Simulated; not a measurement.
# Calculated records

## LuBi (Fm-3m): electron–phonon coupling and resistivity

Symmetry: Fm-3m, No. 225, cubic system. Conventional cell: a = 6.134 Å, b = 6.134 Å, c = 6.134 Å, α = 90.00°, β = 90.00°, γ = 90.00°. Lu has 6 Bi at 3.07 Å nearest. Nearest to Bi lie 6 Lu at 3.07 Å. Farther neighbours are not listed.

```xyz
2
Lattice="0.0000 3.0672 3.0672 3.0672 0.0000 3.0672 3.0672 3.0672 0.0000" Properties=species:S:1:pos:R:3 pbc="T T T"
Lu    3.0672    3.0672    3.0672
Bi    0.0000    0.0000    0.0000
```

| Item | Value |
| --- | --- |
| method | DFT PBEsol, scalar-relativistic, plane waves, PAW |
| program | unnamed code |
| settings of one run | cutoff 420 eV, 12×12×12 k-mesh, Methfessel-Paxton occupations, smearing width 0.2 eV, 16×16×16 scattering mesh, 4×4×4 q-mesh |
| cost | 7 runs, 20 min in all on 4 threads of Intel Xeon Platinum 8375C at 2.90GHz (Ice Lake), shared host (the runs of this entry) |
| notes | The resistivity is not converged: the component that moves most changes by 36 % between the two finest meshes at 300 K. No spin–orbit coupling, which matters for Bi. In the run quoted no mode is imaginary at the wavevectors of the 4×4×4 mesh; wavevectors off that mesh are interpolated. Only scattering by harmonic phonons counts; impurities, grain boundaries and thermal expansion are left out. |
| run | PBEsol, q 4×4×4, k 12×12×12, scattering 16×16×16 |
| coupling constant λ | 0.128 |
| log mean phonon energy ħω_log | 10.2 meV |
| states at the Fermi level | 0.154 states/eV/spin/cell |
| resistivity at 300 K | 20.9 μΩ cm |
| Drude plasma energy | 2.79 eV |
| resistivity times mean free path | 48.7 × 10⁻¹⁶ Ω m² |
| Hall coefficient at 300 K | 152 × 10⁻¹¹ m³/C |
| change between its two finest scattering meshes | λ 4 %, resistivity at 300 K 36 % |
| time of that run | 15 min |

On the last rung that gave a resistivity at the base settings (q 4×4×4, k 12×12×12, scattering 16×16×16), LuBi (Fm-3m) has λ = 0.13 and a phonon-limited resistivity of 20.9 μΩ cm at 300 K.

[Logs are printed without paths, hosts, clocks, repeated set-up lines and the standing remarks that a program may print on its own settings, such as how far it seeks lower states.]

[Hosts, paths, dates, database ids (printed as entryN), source tags and the programs' standing remarks are cut or masked in the printed files.]
